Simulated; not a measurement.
Consider Cs2ThCl6 (P-3m1), space group P-3m1.

```cif
data_structure
_symmetry_space_group_name_H-M 'P 1'
_symmetry_Int_Tables_number 1
_cell_length_a 7.5930
_cell_length_b 7.5930
_cell_length_c 6.0714
_cell_angle_alpha 90.000
_cell_angle_beta 90.000
_cell_angle_gamma 120.000
_cell_volume 303.14
loop_
_atom_site_label
_atom_site_type_symbol
_atom_site_fract_x
_atom_site_fract_y
_atom_site_fract_z
_atom_site_occupancy
Cs1 Cs 0.33333 0.66667 0.73464 1
Cs2 Cs 0.66667 0.33333 0.26536 1
Th3 Th 0.00000 0.00000 0.00000 1
Cl4 Cl 0.16991 0.83009 0.24027 1
Cl5 Cl 0.16991 0.33981 0.24027 1
Cl6 Cl 0.66019 0.83009 0.24027 1
Cl7 Cl 0.83009 0.16991 0.75973 1
Cl8 Cl 0.33981 0.16991 0.75973 1
Cl9 Cl 0.83009 0.66019 0.75973 1
```

Method: DFT PBEsol, scalar-relativistic, plane waves, PAW. Run with cutoff 420 eV, 4×4×4 k-mesh, fixed occupations. The volume was held at that of the database entry and not relaxed, so the modes belong to a cell under -0.27 GPa at this level. An optical mode within 15 cm⁻¹ of zero is at the mercy of small errors in the force constants, and even its sign is uncertain. Spin-orbit coupling is left out, which can matter for the heavy elements here.

What does the calculation give for the Born charge (rows field, columns displacement)?

Neutrality makes the Born charges add up to zero. The most electronegative element, Cl, alone carries negative charge. Symmetry leaves 3 kinds of site among the 9 atoms, and equivalent atoms share their principal values. Mean Born charge (rows field, columns displacement): Cs1 1.39, Th3 4.18, Cl4 -1.16 e.

Born charge (rows field, columns displacement) (e), principal values of the symmetric part by kind of site:

| atom | atoms with these values | low | middle | high | mean |
| --- | --- | --- | --- | --- | --- |
| Cs1 | 2 | 1.37 | 1.40 | 1.40 | 1.39 |
| Th3 | 1 | 3.80 | 4.36 | 4.36 | 4.18 |
| Cl4 | 6 | -2.05 | -0.75 | -0.68 | -1.16 |

In full for Cl4:

```
-1.42  0.38 -0.56
 0.38 -0.97  0.32
-0.53  0.31 -1.09
```

Measured cost of this study's runs, whether or not they are used above (PBEsol, Cs2ThCl6, 9 atoms, cutoff 420 eV), all on 1 × NVIDIA GB200 with 16 threads of Arm Neoverse V2, shared host:

| run | k-mesh | q-mesh | runs | wall time |
| --- | --- | --- | --- | --- |
| SCF | 3×3×4 | – | 1 | 1.6 s |
| cell relaxation | 3×3×4 | – | 2 | 2.7 to 3.3 s each |
| cell relaxation | 4×4×4 | – | 1 | 3.2 s |
| DFPT phonons | 4×4×4 | – | 1 | 13 s |
| DFPT phonons | 4×4×4 | 2×2×2 | 1 | 10 s |

[Logs are printed without paths, hosts, clocks, repeated set-up lines and the standing remarks that a program may print on its own settings, such as how far it seeks lower states.]

[Hosts, paths, dates, database ids (printed as entryN), source tags and the programs' standing remarks are cut or masked in the printed files.]
